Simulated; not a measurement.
# The vacancy V_P in GaP (F-43m) at charge +1, part 2 of 2

One charge state (+1) of a vacancy in GaP (F-43m), run in a cell of 54 host atoms with 1 P taken out.

Plane-wave PAW DFT, r2SCAN and HSE06; relaxation and single points of a defect supercell at fixed charge in a uniform background.

So far: The structure; Geometry, r2SCAN; Single point.

### Step 3. Single point (continued)

Level of this step: plane-wave PAW DFT, r2SCAN; single point of a supercell at fixed charge in a uniform background; PAW set soft_1.

States next to the filling edge at the first k-point, on the run's own zero (eigenstates.tsv). The participation number counts the atoms that a state is spread over, of 53; bands count from 0.

```tsv
spin	band	energy (eV)	occupation	participation	largest share on	share
both	234	5.728	2.00	39.7	P22	0.04
both	235	5.933	2.00	39.9	P31	0.04
both	236	5.933	2.00	39.9	P43	0.04
both	237	6.024	2.00	17.0	Ga50	0.13
both	238	6.450	2.00	36.1	P39	0.04
both	239	6.450	2.00	36.1	P16	0.04
both	240	8.106	0.00	9.0	Ga50	0.28
both	241	8.601	0.00	12.9	Ga44	0.22
both	242	8.604	0.00	12.9	Ga32	0.19
both	243	8.837	0.00	47.1	Ga25	0.03
both	244	8.955	0.00	50.5	Ga5	0.03
```

Under r2SCAN at the first k-point of a 2×2×2 shifted mesh, the highest filled state is spread over 36 of 53 atoms, and the lowest empty one, 1.66 eV above it, is spread over 9 of 53 atoms.

### Step 4. Single point on the relaxed structure, HSE06

Exact exchange opens the gap and lessens the self-interaction that spreads bound carriers; this run is a single point, since a relaxation would cost many times more. This run also reports how far each state near the gap is spread.

qp1.hybm/input.yaml reads:

```yaml
crystal:
  checkpoint: "../qp1.relax.run"
  host: checkpoint
total_charge: 1
basis:
  ecutwfc: 420
  xc_grid: 2
hamiltonian:
  xc: hse06
  pseudopotentials: { kind: paw, paw: { folder: soft_1 } }
kpoints:
  mp_grid: { grid: [2, 2, 2], shift: [0.5, 0.5, 0.5] }
scf:
  occupations: { method: fixed }
  max_iter: 80
output:
  forces: true
  charged_corrections:
    epsilon: 10.68
    static_epsilon: 12.72
    defect_position: [0.583333, 0.583333, 0.25]
  eigenvalues: true
  eigenstates: { localisation: true }
checkpoint:
  write: "../qp1.hybm.run"
  compress: false
  write_wavefunctions: false
  write_every: 100000
```

The run is started by

```bash
$ dft run input.yaml --threads 32 --pin off --max-ram 84787MiB --backend cuda --events-out ev --progress --plain --runs-dir out --max-vram 78GiB
```

Numbers of over 12 decimals in the logs are rounded to 6 here.

The log of the run:

```text
[...]
davidson cushion auto → on  (no smearing: the cushion is to keep the highest requested band from converging to the state above it; pin scf.eigensolver.cushion to override)
[...]
Crystal: 53 atoms, lattice volume = 1093.658 Å³
Basis set: ecut = 420 eV, 21331 PW (Γ), exchange–correlation on 160×160×160 points (8 copies of the dense FFT grid, shifted against one another)
Bands: 293, of which v1, the nominal top of the filled ones, is band 240 counted from 1 (239 counted from 0)
Symmetry: 1 space group operations
[...]
k-points: 4 of 8 (time reversal used)
[...]
SCF iter   1: F=—  HF=-121819.674003 eV  |Δ(HF+E_count)|=         —  Δρ=4.72e-2  dr2=1.83e1  Hψ=3643
[...]
SCF iter   2: F=—  HF=-121817.065577 eV  |Δ(HF+E_count)|=    2.61e0  Δρ=2.27e-2  dr2=3.71e0  Hψ=3555
[...]
SCF 3 converged in 7 iterations: F = -121844.274071 eV  dr2 = 1.06e-8
[...]
hybrid outer 2: dexx = +2.806e-5 eV, tail = 6.44e-7 eV, Δε = 2.58e-3 eV (about 7.62e-5 eV left of the loop's levels), ΔF = 4.98e-3 eV/Å (tail 8.86e-4)
hybrid SCF converged: 2 outer / 15 inner (+9 warm-up), last move |dexx| = 2.81e-5 eV, tail = 6.44e-7 eV
Stability not checked: this state was not tested for a lower state beside it, because the functional holds exact exchange (a hybrid, or Hartree-Fock), whose exchange loop this test does not read (fock_operator; see scf.lower_state_search)
Free energy (F): -121844.274065 eV
[...]
Internal energy: -121844.274065 eV  (E = F + TS)
E sigma→0 (E₀):  -121844.274065 eV
Fermi energy:    6.423466 eV
[...]
--- Forces (eV/Å), atoms counted from 1 ---
  atom   1  Ga     0.00287975     0.00283502    -0.00187263
  atom   2  P     -0.00449857    -0.00466604    -0.00009995
  [... 4 atoms left out ...]
  [... 47 more lines of this table ...]
  max |Σ_I F_I| component: 1.53e-4 eV/Å
[...]
E_corr1          = +0.188986  (monopole, q²α_M/2εL)
[...]
--- Band table (eV) ---
[...]
```

It took 22 s on 1 × NVIDIA GB200 with 32 threads of Arm Neoverse V2, shared host; peak memory 4.2 GiB.

In the SCF lines HF is the Harris–Foulkes energy and dr2 the Hartree energy of the density residual, in eV; the loop may stop once dr2 is under the threshold and the program's other checks hold. Hψ counts applications of the Hamiltonian.

Under HSE06 at a 2×2×2 shifted mesh the largest force component on this structure is 0.03 eV/Å.

Under HSE06 at the first k-point of a 2×2×2 shifted mesh, the highest filled state is spread over 36 of 53 atoms, and the lowest empty one, 2.12 eV above it, is spread over 9 of 53 atoms.

From the caveats of place-levels on the HSE06 run of this state at a 2×2×2 shifted mesh, each cut to its opening words:

- charge +1: how wide its charge is, is not read beside other atoms or cores, and a band state would take no correction
- charge +1: its alignment with the host at atomic sites is doubtful: the mean over the far sites moves by -0.1053 eV from their farther parts to their nearer, more than [...]

### Step 5. What came out

| Quantity | Value |
| --- | --- |
| charge | +1 |
| total moment | none, the run has no spin polarisation |
| energy gained in the first finished relaxation of this state as set up | 0.95 eV, from the randomly displaced start |
| largest displacement from the ideal sites (r2SCAN) | 0.17 Å |
| atoms nearest to the centre (r2SCAN) | Ga 2.19, Ga 2.45, Ga 2.46, Ga 2.46, P 3.81, P 3.81, P 3.81, P 3.84, P 3.84, P 3.84, P 3.85, P 3.85, P 3.86, P 3.86 Å |
| correction by place-levels, image charge and alignment (HSE06) | -0.07 eV |
| highest filled state at the first k-point (r2SCAN, 2×2×2 shifted mesh) | spread over 36 of 53 atoms |
| lowest empty state at the first k-point (r2SCAN, 2×2×2 shifted mesh) | 1.66 eV above it, spread over 9 of 53 atoms |
| highest filled state at the first k-point (HSE06, 2×2×2 shifted mesh) | spread over 36 of 53 atoms |
| lowest empty state at the first k-point (HSE06, 2×2×2 shifted mesh) | 2.12 eV above it, spread over 9 of 53 atoms |

What this shows: At charge +1 the cell relaxes by 0.95 eV from its start (a figure that depends in part on that start) in its first finished relaxation; after the last one (r2SCAN) atoms stand up to 0.17 Å from the ideal sites; at the first k-point (r2SCAN, 2×2×2 shifted mesh) the highest filled state is spread over 36 of 53 atoms and the lowest empty one lies 1.66 eV above it. place-levels (HSE06) holds charge +1 at 0 μB, and puts (+2/+1) at 0.11 eV (no change of the lowest state) and (+1/0) at 1.22 eV above the valence top, with a gap of 2.29 eV. The energy fell by 0.946 eV from the randomly displaced start; against the sites as typed, Ga50 ends farthest off, by 0.17 Å, once the mean shift is taken out. What this leaves open (r2SCAN results): r2SCAN makes the gap too small and tends to spread out bound carriers.

[Logs are printed without paths, hosts, clocks, repeated set-up lines and the standing remarks that a program may print on its own settings, such as how far it seeks lower states.]

[Hosts, paths, dates, database ids (printed as entryN), source tags and the programs' standing remarks are cut or masked in the printed files.]

[A defect's name tells the site on which it was built; relaxed atoms can leave that site.]

[For some hosts the program warned that the k-mesh of the response run may be too coarse for force constants and the static dielectric constant; such warnings are not shown here.]
